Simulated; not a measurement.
# CoPd3: parallel and opposed starts

Wanted: the moments of CoPd3 and the energy of each order that was tried.

Calculated with an electronic-structure code; PBEsol; plane-wave spin-polarised DFT, collinear, PAW, self-consistent single point; PAW set soft_1.

## (1) Set-up

Symmetry: Pm-3m, No. 221, cubic system. Conventional cell: a = 3.850 Å, b = 3.850 Å, c = 3.850 Å, α = 90.00°, β = 90.00°, γ = 90.00°. Nearest to Co lie 12 Pd at 2.72 Å. Nearest to Pd lie 4 Co at 2.72 Å and 8 Pd at 2.72 Å. Farther neighbours are not listed.

## (2) Start 1: ferro +

The density is converged from the given moments; the state reached depends on that start.

All moments start parallel, the simplest order.

File input.yaml:

```yaml
crystal:
  lattice:
    - [3.85037485, 0.0, 0.0]
    - [0.0, 3.85037485, 0.0]
    - [0.0, 0.0, 3.85037485]
  atoms:
    - { symbol: Co, position: [0.0, 0.0, 0.0], spin: 2.0 }
    - { symbol: Pd, position: [0.0, 0.5, 0.5] }
    - { symbol: Pd, position: [0.5, 0.0, 0.5] }
    - { symbol: Pd, position: [0.5, 0.5, 0.0] }
magnetization:
  spin_polarized: true
kpoints:
  mp_grid: { grid: [10, 10, 10] }
hamiltonian:
  xc: pbesol
  pseudopotentials: { kind: paw, paw: { folder: soft_1 }, xc_functional: pbe }
scf:
  occupations: { method: fermi_dirac, width: 0.1 }
  lower_state_search: "off"
checkpoint:
  write: ground.run
  compress: false
  write_wavefunctions: false
  write_every: 100000
```

Run with:

```console
$ dft run input.yaml --threads 4 --pin off --max-ram 8192MiB --backend cpu --events-out ev --progress --plain --runs-dir out
```

Numbers of over 12 decimals in the logs are rounded to 6 here.

Output:

```text
Engine: dft, aarch64-unknown-linux-gnu
Pseudopotentials: kind: paw
Pseudopotential: Co, paw, valence charge 17, recommended cutoff 420 eV (normal), soft_1/Co.paw
Pseudopotential: Pd, paw, valence charge 18, recommended cutoff 420 eV (normal), soft_1/Pd.paw
Functional definition: PBEsol
  exchange = pbesol_x
  correlation = pbesol_c
Crystal: 4 atoms, lattice volume = 57.083 Å³
Basis set: ecut = 420 eV, 1141 PW (Γ)
Bands: 44, of which v1, the nominal top of the filled ones, is band 36 counted from 1 (35 counted from 0)
Symmetry: 48 space group operations
Space group: Pm-3m (ITA 221), of the structure as read, at distance tolerance 3.9e-5 Å
Magnetic group: BNS 221.92 (UNI 1594), of the structure as read, at distance tolerance 3.9e-5 Å
k-points: 56 of 1000
Non-local potential: Co, projectors of the file, l = 0: 3, l = 1: 2, l = 2: 3, l = 3: 1
Non-local potential: Pd, projectors of the file, l = 0: 2, l = 1: 2, l = 2: 2, l = 3: 1
PAW form: soft (Blöchl's): semilocal exchange-correlation on the pseudo side does not see the compensation charge
PAW frozen core: Co, regenerated for the run's functional, and the local potential with it (the file was generated under x = pbe(κ = 0.804, μ = 0.219515), c = pbe(β = 0.066725))
PAW frozen core: Pd, regenerated for the run's functional, and the local potential with it (the file was generated under x = pbe(κ = 0.804, μ = 0.219515), c = pbe(β = 0.066725))
PAW one-centre angular grid: Co, 590 points (default); XC on 64 Gauss nodes
PAW one-centre angular grid: Pd, 590 points (default); XC on 64 Gauss nodes
Initial density: superposition of atomic densities (chi_scale 0.1, normalization cell)
Starting moments: Σ|m| = 2 μB on 1 of 4 sites
Initial wavefunctions: pseudopotential atomic-orbital guess
Functional: x = pbesol(κ = 0.804, μ = 0.123457), c = pbesol(β = 0.046)
SCF iter   1: F=—  HF=-25827.015259 eV  |F-HF|=—  |Δ(HF+E_count)|=         —  Δρ=2.98e-1 (↑1.41e-1 ↓2.98e-1)  dr2=1.21e2  dr2_m=5.64e0  M=0.243 μB ∫|m|=0.277 μB  β_m=0.30  ethr=3.10e-3  ⟨swp⟩=5.3  Hψ=15614  notcnv=0  defer=22
preconditioner: auto → Kerker (q_TF=auto, 2.829 Å⁻¹)  [metal: Δε(μ)=0.005 eV  Ē_g=8.605 eV  σ=0.100 eV  W_gap=0.01  n_scr=26 (ndim 8)  ℏωp=30.7 eV  f_vac=0.000  D(μ)=5.44/eV (n_scr^D=80)]
spin=Collinear: Kerker preconditioning applied to the charge; magnetization (m = ρ↑ − ρ↓) channel mixes plain (no charge-response kernel on spin).
SCF iter   2: F=—  HF=-25817.052340 eV  |F-HF|=—  |Δ(HF+E_count)|=    9.96e0  Δρ=2.21e-1 (↑9.67e-2 ↓2.21e-1)  dr2=3.81e1  dr2_m=2.34e0  M=3.119 μB ∫|m|=3.133 μB  β_m=1.00  ethr=3.10e-3  ⟨swp⟩=4.0  Hψ=12265  notcnv=0  defer=111
SCF iter   3: F=—  HF=-25814.079641 eV  |F-HF|=—  |Δ(HF+E_count)|=    2.97e0  Δρ=1.79e-1 (↑5.62e-2 ↓1.79e-1)  dr2=2.66e1  dr2_m=4.76e0  M=1.351 μB ∫|m|=1.458 μB  β_m=0.30  ethr=3.10e-3  ⟨swp⟩=3.2  Hψ=11196  notcnv=0  defer=95
SCF iter   4: F=—  HF=-25813.569567 eV  |F-HF|=—  |Δ(HF+E_count)|=   5.10e-1  Δρ=1.55e-1 (↑5.09e-2 ↓1.55e-1)  dr2=2.02e1  dr2_m=1.82e0  M=3.448 μB ∫|m|=3.514 μB  β_m=1.00  ethr=3.10e-3  ⟨swp⟩=2.8  Hψ=8938  notcnv=0  defer=122
SCF iter   5: F=—  HF=-25812.470898 eV  |F-HF|=—  |Δ(HF+E_count)|=    1.10e0  Δρ=1.63e-1 (↑3.65e-2 ↓1.63e-1)  dr2=1.15e1  dr2_m=4.79e0  M=1.876 μB ∫|m|=2.020 μB  β_m=0.30  ethr=3.10e-3  ⟨swp⟩=2.5  Hψ=10126  notcnv=0  defer=115
SCF iter   6: F=—  HF=-25812.590788 eV  |F-HF|=—  |Δ(HF+E_count)|=   1.20e-1  Δρ=3.70e-2 (↑2.78e-2 ↓3.70e-2)  dr2=2.35e0  dr2_m=2.38e-2  M=3.062 μB ∫|m|=3.186 μB  β_m=1.00  ethr=3.10e-3  ⟨swp⟩=2.0  Hψ=6503  notcnv=1  defer=131
SCF iter   7: F=—  HF=-25812.676707 eV  |F-HF|=—  |Δ(HF+E_count)|=   8.59e-2  Δρ=2.02e-2 (↑2.02e-2 ↓6.41e-3)  dr2=1.35e-1  dr2_m=8.87e-2  M=2.904 μB ∫|m|=3.065 μB  β_m=0.30  ethr=3.10e-3  ⟨swp⟩=1.9  Hψ=5653  notcnv=0  defer=128
SCF iter   8: F=—  HF=-25812.795898 eV  |F-HF|=—  |Δ(HF+E_count)|=   1.19e-1  Δρ=1.37e-2 (↑1.37e-2 ↓1.02e-2)  dr2=1.15e-2  dr2_m=7.41e-2  M=2.879 μB ∫|m|=3.054 μB  β_m=0.30  ethr=1.90e-4  ⟨swp⟩=1.5  Hψ=6670  notcnv=0  defer=127
SCF iter   9: F=—  HF=-25812.860966 eV  |F-HF|=—  |Δ(HF+E_count)|=   6.51e-2  Δρ=1.88e-2 (↑8.16e-3 ↓1.88e-2)  dr2=6.69e-2  dr2_m=9.43e-2  M=2.822 μB ∫|m|=3.009 μB  β_m=0.30  ethr=1.62e-5  ⟨swp⟩=2.0  Hψ=7188  notcnv=0  defer=126
SCF iter  10: F=—  HF=-25812.891692 eV  |F-HF|=—  |Δ(HF+E_count)|=   3.07e-2  Δρ=9.21e-3 (↑4.98e-3 ↓9.21e-3)  dr2=1.06e-2  dr2_m=2.63e-2  M=2.871 μB ∫|m|=3.063 μB  β_m=1.00  ethr=1.62e-5  ⟨swp⟩=2.0  Hψ=5195  notcnv=0  defer=125
[...]
spin-set hold released at iteration 14 (site moments contracting): the magnetisation degrees of freedom join the quasi-Newton model from the next iteration; the mixer history was flushed
[...]
SCF iter  16: F=—  HF=-25812.924485 eV  |F-HF|=—  |Δ(HF+E_count)|=   9.47e-4  Δρ=4.08e-3 (↑1.03e-3 ↓4.08e-3)  dr2=1.30e-2  dr2_m=1.71e-3  M=2.994 μB ∫|m|=3.216 μB  β_m=0.04  ethr=8.83e-8  ⟨swp⟩=2.2  Hψ=9105  notcnv=0  defer=125  recentre
SCF iter  17: F=—  HF=-25812.923926 eV  |F-HF|=—  |Δ(HF+E_count)|=   5.59e-4  Δρ=5.31e-4 (↑3.76e-4 ↓5.31e-4)  dr2=1.66e-5  dr2_m=9.98e-5  M=2.970 μB ∫|m|=3.193 μB  β_m=0.21  ethr=8.83e-8  ⟨swp⟩=2.0  Hψ=9107  notcnv=0  defer=125
SCF iter  18: F=—  HF=-25812.924681 eV  |F-HF|=—  |Δ(HF+E_count)|=   7.55e-4  Δρ=4.94e-4 (↑2.60e-4 ↓4.94e-4)  dr2=1.08e-4  dr2_m=4.64e-5  M=2.981 μB ∫|m|=3.208 μB  β_m=0.68  ethr=2.34e-8  ⟨swp⟩=2.0  Hψ=9098  notcnv=0  defer=125
SCF iter  19: F=—  HF=-25812.924807 eV  |F-HF|=—  |Δ(HF+E_count)|=   1.26e-4  Δρ=4.93e-4 (↑5.34e-5 ↓4.93e-4)  dr2=1.62e-4  dr2_m=2.67e-5  M=2.991 μB ∫|m|=3.222 μB  β_m=0.84  ethr=2.34e-8  ⟨swp⟩=2.0  Hψ=8997  notcnv=0  defer=125
SCF iter  20: F=—  HF=-25812.924804 eV  |F-HF|=—  |Δ(HF+E_count)|=   3.02e-6  Δρ=1.74e-4 (↑2.07e-5 ↓1.74e-4)  dr2=2.01e-5  dr2_m=3.45e-6  M=2.993 μB ∫|m|=3.224 μB  β_m=0.92  ethr=2.34e-8  ⟨swp⟩=1.5  Hψ=4911  notcnv=0  defer=125
SCF iter  21: F=—  HF=-25812.924805 eV  |F-HF|=—  |Δ(HF+E_count)|=   4.25e-7  Δρ=1.21e-4 (↑2.01e-5 ↓1.21e-4)  dr2=1.11e-5  dr2_m=1.40e-6  M=2.995 μB ∫|m|=3.226 μB  β_m=0.96  ethr=2.34e-8  ⟨swp⟩=1.4  Hψ=4884  notcnv=0  defer=125
iter 22 met the thresholds in force, and the SCF goes on: an eigenvalue changes by 1.76 meV, over its tolerance of 0.50 meV (output.eigenvalues, Limitations)
SCF iter  22: F=-25812.924804 eV  HF=-25812.924804 eV  |F-HF|=7.36e-8  |Δ(HF+E_count)|=   3.15e-7  Δρ=8.29e-6 (↑5.81e-6 ↓8.29e-6)  dr2=5.74e-8  dr2_m=4.69e-9  M=2.994 μB ∫|m|=3.225 μB  β_m=0.79  ethr=1.41e-10  ⟨swp⟩=1.8  Hψ=10431  notcnv=0
SCF iter  23: F=-25812.924804 eV  HF=-25812.924804 eV  |F-HF|=2.14e-7  |Δ(HF+E_count)|=   7.60e-9  Δρ=1.82e-5 (↑3.20e-6 ↓1.82e-5)  dr2=2.38e-7  dr2_m=3.33e-8  M=2.994 μB ∫|m|=3.225 μB  β_m=0.68  ethr=8.08e-11  ⟨swp⟩=2.0  Hψ=8319  notcnv=0  defer=125  recentre
SCF iter  24: F=-25812.924804 eV  HF=-25812.924804 eV  |F-HF|=7.18e-9  |Δ(HF+E_count)|=   7.34e-9  Δρ=3.47e-6 (↑1.27e-6 ↓3.47e-6)  dr2=6.92e-9  dr2_m=1.19e-9  M=2.994 μB ∫|m|=3.225 μB  ethr=8.08e-11  ⟨swp⟩=1.0  Hψ=10845  notcnv=0
SCF 1 converged in 24 iterations: F = -25812.924804 eV  dr2 = 6.92e-9
  greatest PAW one-centre occupation: 1.002 electrons in one spin orbital (limit 2), on the Co atom at site 0 (counted from 0), in its partial waves of l = 1
SCF converged after 24 iterations
an eigenvalue changed by more than its tolerance at an iteration that met the thresholds in force, so the SCF went on 1 time: the last check found none over its tolerance
Magnetization: 2.9940 μB (36.9970 up, 34.0030 down)
Absolute magnetization: 3.2251 μB (∫|ρ↑−ρ↓|, with the PAW one-centre terms)
Spin contamination: 0.0967 ħ² per cell (⟨S²⟩ above its minimum at these occupations)
Per-site moments (μB) at R_I (Å): [(2.092996, 1.123083), (0.334144, 1.123083), (0.334144, 1.123083), (0.334144, 1.123083)]
Free energy (F): -25812.924804 eV
Harris-Foulkes:  -25812.924804 eV  (|F-HF|=7.18e-9)
Internal energy: -25812.714492 eV  (E = F + TS)
E sigma→0 (E₀):  -25812.819648 eV
Entropy (-TS):   -0.210312 eV (-52.578 meV/atom)
Fermi energy:    18.724555 eV
--- Per-component energies (eV) ---
  E_band       = -723.846354
  E_kinetic    = 1632.287598
  E_local      = -8393.016077  (includes V_loc(G=0)·N_el)
  E_nonlocal   = 1553.623648
  E_hartree    = 3477.991817
  E_xc         = -503.390901
  E_vxc        = -640.886563  (∫ρ·V_xc dr)
  E_paw        = -12773.717190  (= ΣΔE_a)
  E_vpaw       = -1831.843834  (= ΣTr[D̂ρ^β])
  E_aug_tail   = 0.000625  (compensation charges beyond the density's cutoff)
  E_ewald      = -10807.590007
  E_core_change = 1.095995  (= ΣΔE_core)
  E_smearing   = -0.210312  (= −TS)
  E_closure    = 0.000000  (closes the sum)
  Σ components = -25812.924804   (vs F -25812.924804, Δ=0.00e0)
```

The job ended after 11 s (4 threads of Arm Neoverse V1, shared host; peak memory 0.46 GiB; 38 s of CPU time).

Reading the cycles: dr2 is the Hartree energy of the density residual (eV), the measure of convergence; HF is the Harris–Foulkes estimate of the energy, which meets the free energy F at convergence.

Site moment by atom:

```tsv
atom	site moment (μB)
Co1	2.09
Pd2	0.33
Pd3	0.33
Pd4	0.33
```

The run ends ferromagnetic, with moments up to 2.09 μB.

## (3) Run 2 (antiferro q=(1/2,1/2,1/2) +−)

Wavevectors q are in fractions of the reciprocal vectors of the first cell as typed.

Opposed moments come next; the k mesh has the same density, so that energies compare.

The cell is doubled to 8 atoms to hold this order.

input.yaml, the sections that differ from step 2:

```yaml
crystal:
  lattice:
    - [7.7007497, 0.0, 0.0]
    - [3.85037485, 3.85037485, 0.0]
    - [3.85037485, 0.0, 3.85037485]
  atoms:
    - { symbol: Co, position: [0.0, 0.0, 0.0], spin: 2.0 }
    - { symbol: Co, position: [0.5, 0.0, 0.0], spin: -2.0 }
    - { symbol: Pd, position: [0.5, 0.5, 0.5] }
    - { symbol: Pd, position: [0.0, 0.5, 0.5] }
    - { symbol: Pd, position: [0.0, 0.0, 0.5] }
    - { symbol: Pd, position: [0.5, 0.0, 0.5] }
    - { symbol: Pd, position: [0.0, 0.5, 0.0] }
    - { symbol: Pd, position: [0.5, 0.5, 0.0] }
kpoints:
  mp_grid: { grid: [5, 10, 10] }
# magnetization, hamiltonian, scf, checkpoint: as in step 2
```

Output:

```text
[...]
Crystal: 8 atoms, lattice volume = 114.167 Å³
Basis set: ecut = 420 eV, 2229 PW (Γ)
Bands: 88, of which v1, the nominal top of the filled ones, is band 71 counted from 1 (70 counted from 0)
[... 1 set-up line left out ...]
[...]
k-points: 28 of 500
[...]
Starting moments: Σ|m| = 4 μB on 2 of 8 sites
Starting magnetic order: antiferromagnet; a translation exchanges its spin sublattices: spin-degenerate at every k-point
[...]
SCF iter   1: F=—  HF=-51654.040101 eV  |F-HF|=—  |Δ(HF+E_count)|=         —  Δρ=2.33e-1 (↑2.33e-1 ↓2.33e-1)  dr2=2.41e2  dr2_m=1.12e1  M=0.000 μB ∫|m|=0.494 μB  β_m=0.30  ethr=3.10e-3  ⟨swp⟩=4.4  Hψ=7413  notcnv=0  defer=36
[...]
SCF iter  25: F=-51625.696394 eV  HF=-51625.696394 eV  |F-HF|=4.58e-9  |Δ(HF+E_count)|=   7.63e-9  Δρ=1.28e-6 (↑1.28e-6 ↓1.28e-6)  dr2=5.10e-9  dr2_m=6.26e-10  M=0.000 μB ∫|m|=4.867 μB  ethr=5.68e-11  ⟨swp⟩=1.0  Hψ=4894  notcnv=0
SCF 1 converged in 25 iterations: F = -51625.696394 eV  dr2 = 5.10e-9
[...]
SCF converged after 25 iterations
Magnetization: 0.0000 μB (71.0000 up, 71.0000 down)
Absolute magnetization: 4.9025 μB (∫|ρ↑−ρ↓|, with the PAW one-centre terms)
[...]
Per-site moments (μB) at R_I (Å): [(2.168008, 1.123083), (-2.168008, 1.123083), (1.9339225222544667e-17, 1.123083), (-2.989362632224767e-17, 1.123083), (2.305865111869548e-17, 1.123083), (-5.589017754986419e-17, 1.123083), (-1.262279192213144e-16, 1.123083), (1.2467790186739824e-16, 1.123083)]
Free energy (F): -51625.696394 eV
[...]
Internal energy: -51625.237884 eV  (E = F + TS)
E sigma→0 (E₀):  -51625.467139 eV
Entropy (-TS):   -0.458510 eV (-57.314 meV/atom)
Fermi energy:    18.684113 eV
[...]
```

It took 11 s on 4 threads; peak memory 0.73 GiB.

Site moment by atom:

```tsv
atom	site moment (μB)
Co1	2.17
Co2	-2.17
Pd3	0.00
Pd4	0.00
Pd5	0.00
Pd6	0.00
Pd7	0.00
Pd8	0.00
```

The run ends antiferromagnetic, with moments up to 2.17 μB, 19.2 meV an atom above the first run in free energy.

## (4) Start 3: antiferro q=(0,0,1/2) +−

The density is converged from the given moments; the state reached depends on that start.

The cell is doubled to 8 atoms to hold this order.

This run holds the same structure in another cell (a 7.701 → 3.850 Å, b 5.445 → 3.850 Å, c 5.445 → 7.701 Å, α 60.0 → 90.0°, β 45.0 → 90.0°, γ 45.0 → 90.0°).

input.yaml, the sections that differ from step 3:

```yaml
crystal:
  lattice:
    - [3.85037485, 0.0, 0.0]
    - [0.0, 3.85037485, 0.0]
    - [0.0, 0.0, 7.7007497]
  atoms:
    - { symbol: Co, position: [0.0, 0.0, 0.0], spin: 2.0 }
    - { symbol: Co, position: [0.0, 0.0, 0.5], spin: -2.0 }
    - { symbol: Pd, position: [0.0, 0.5, 0.25] }
    - { symbol: Pd, position: [0.0, 0.5, 0.75] }
    - { symbol: Pd, position: [0.5, 0.0, 0.25] }
    - { symbol: Pd, position: [0.5, 0.0, 0.75] }
    - { symbol: Pd, position: [0.5, 0.5, 0.0] }
    - { symbol: Pd, position: [0.5, 0.5, 0.5] }
kpoints:
  mp_grid: { grid: [10, 10, 5] }
# magnetization, hamiltonian, scf, checkpoint: as in step 3
```

Output:

```text
[...]
Crystal: 8 atoms, lattice volume = 114.167 Å³
Basis set: ecut = 420 eV, 2281 PW (Γ)
Bands: 88, of which v1, the nominal top of the filled ones, is band 71 counted from 1 (70 counted from 0)
Symmetry: 16 space group operations
[...]
k-points: 63 of 500
[...]
Starting moments: Σ|m| = 4 μB on 2 of 8 sites
[...]
Free energy (F): -51625.771137 eV
[...]
Internal energy: -51625.334878 eV  (E = F + TS)
E sigma→0 (E₀):  -51625.553007 eV
Entropy (-TS):   -0.436259 eV (-54.532 meV/atom)
Fermi energy:    18.692274 eV
[...]
[key lines of the parts left out:]
SCF converged after 25 iterations
Magnetization: 0.0000 μB (71.0000 up, 71.0000 down)
```

Elapsed: 25 s, on 4 threads; peak memory 0.97 GiB; 97 s of CPU time.

Site moment by atom:

```tsv
atom	site moment (μB)
Co1	2.14
Co2	-2.14
Pd3	0.00
Pd4	0.00
Pd5	0.00
Pd6	0.00
Pd7	0.13
Pd8	-0.13
```

The run ends antiferromagnetic, with moments up to 2.14 μB, 9.81 meV an atom above the first run in free energy.

## (5) Run 4 (antiferro q=(0,1/2,1/2) +−)

The cell is doubled to 8 atoms to hold this order.

This run holds the same structure in another cell (b 3.850 → 7.701 Å, c 7.701 → 5.445 Å, α 90.0 → 45.0°).

input.yaml, the sections that differ from step 4:

```yaml
crystal:
  lattice:
    - [3.85037485, 0.0, 0.0]
    - [0.0, 7.7007497, 0.0]
    - [0.0, 3.85037485, 3.85037485]
  atoms:
    - { symbol: Co, position: [0.0, 0.0, 0.0], spin: 2.0 }
    - { symbol: Co, position: [0.0, 0.5, 0.0], spin: -2.0 }
    - { symbol: Pd, position: [0.0, 0.0, 0.5] }
    - { symbol: Pd, position: [0.0, 0.5, 0.5] }
    - { symbol: Pd, position: [0.5, 0.75, 0.5] }
    - { symbol: Pd, position: [0.5, 0.25, 0.5] }
    - { symbol: Pd, position: [0.5, 0.25, 0.0] }
    - { symbol: Pd, position: [0.5, 0.75, 0.0] }
kpoints:
  mp_grid: { grid: [10, 5, 10] }
# magnetization, hamiltonian, scf, checkpoint: as in step 4
```

Output:

```text
[...]
Crystal: 8 atoms, lattice volume = 114.167 Å³
Basis set: ecut = 420 eV, 2233 PW (Γ)
Bands: 88, of which v1, the nominal top of the filled ones, is band 71 counted from 1 (70 counted from 0)
[... 1 set-up line left out ...]
[...]
k-points: 72 of 500
[...]
Starting moments: Σ|m| = 4 μB on 2 of 8 sites
[...]
Free energy (F): -51625.747225 eV
[...]
Internal energy: -51625.277727 eV  (E = F + TS)
E sigma→0 (E₀):  -51625.512476 eV
Entropy (-TS):   -0.469498 eV (-58.687 meV/atom)
Fermi energy:    18.710181 eV
[...]
[key lines of the parts left out:]
SCF converged after 25 iterations
Magnetization: 0.0000 μB (71.0000 up, 71.0000 down)
```

Elapsed: 31 s, on 4 threads; peak memory 1.1 GiB.

The run ends antiferromagnetic, with moments up to 2.14 μB, 12.8 meV an atom above the first run in free energy.

## (6) Ranking

Lowest of the starts tried; no proof of the ground state. Ranking, by row:

```tsv
typed order	final state	order kept	energy over the lowest (meV an atom)	energy (meV a magnetic atom)	largest moment (μB)	net moment (μB a cell)	atoms
ferro +	ferromagnetic	yes	0	0	2.093	2.994	4
antiferro q=(0,0,1/2) +-	antiferromagnetic	yes	9.809	39.24	2.145	0	8
antiferro q=(0,1/2,1/2) +-	antiferromagnetic	yes	12.8	51.19	2.138	0	8
antiferro q=(1/2,1/2,1/2) +-	antiferromagnetic	yes	19.15	76.61	2.168	0	8
```

## (7) Do the couplings give these energies?

Couplings from a run on the lowest state (constrained moments), for some of the shells:

```tsv
pair	distance (Å)	mean J (meV)	range within the shell (meV)
Co–Co	3.85	3.21	0
Co–Co	5.45	0.668	0
Co–Co	6.67	1.19	0
Co–Co	7.70	0.345	0
Co–Co	8.61	0.214	0
Co–Co	9.43	0.302	0
```

With E = −Σ J e·e over ordered pairs, summed pair by pair out to 10.89 Å, the orders cost (meV a magnetic atom):

```tsv
typed order	self-consistent	from the couplings
ferro +	0.0	0.0
antiferro q=(0,0,1/2) +-	39.2	55.7
antiferro q=(0,1/2,1/2) +-	51.2	52.8
antiferro q=(1/2,1/2,1/2) +-	76.6	67.9
```

## (8) What came out

```json
{
 "lowest state found": "ferromagnetic (typed ferro +)",
 "largest site moment in that state": "2.09 μB",
 "net moment a cell in that state": "2.99 μB",
 "next state": "antiferromagnetic, 39.2 meV a magnetic atom higher"
}
```

In words: Of the runs that finished, the ferromagnetic state from the start «ferro +» lies lowest, with moments up to 2.09 μB, 39 meV a magnetic atom below the next, an antiferromagnetic state. The moments on Co change by no more than 4 % between the orders, so they keep their size. The couplings rank the orders otherwise than the self-consistent runs; why was not tested.

**Limits.** Only free energies at a smearing of 0.1 eV are compared; with states at the Fermi level the differences shift at zero width. Only the starts of this study were tried, which is no proof of the ground state: further patterns and wavevectors are not in the ranking. The cell is a computed entry of a database, at its computed volume; whether it is the phase that this substance takes at low temperature was not checked, so the results belong to this structure alone. The self-consistent state leaves out spin–orbit coupling, though moments sit on 4d or 5d atoms. The program's own search for lower states was off in the run that this rests on.

[Logs and program files are shortened in this print: banners, set-up blocks, solver, clock and traceback lines can be left out without a mark of their own.]

[Logs are printed without paths, hosts, clocks, repeated set-up lines and the standing remarks that a program may print on its own settings, such as how far it seeks lower states.]

[Hosts, paths, dates, database ids (printed as entryN), source tags and the programs' standing remarks are cut or masked in the printed files.]

[Where a cell is said to come from a database of computed structures, the database is the Materials Project.]
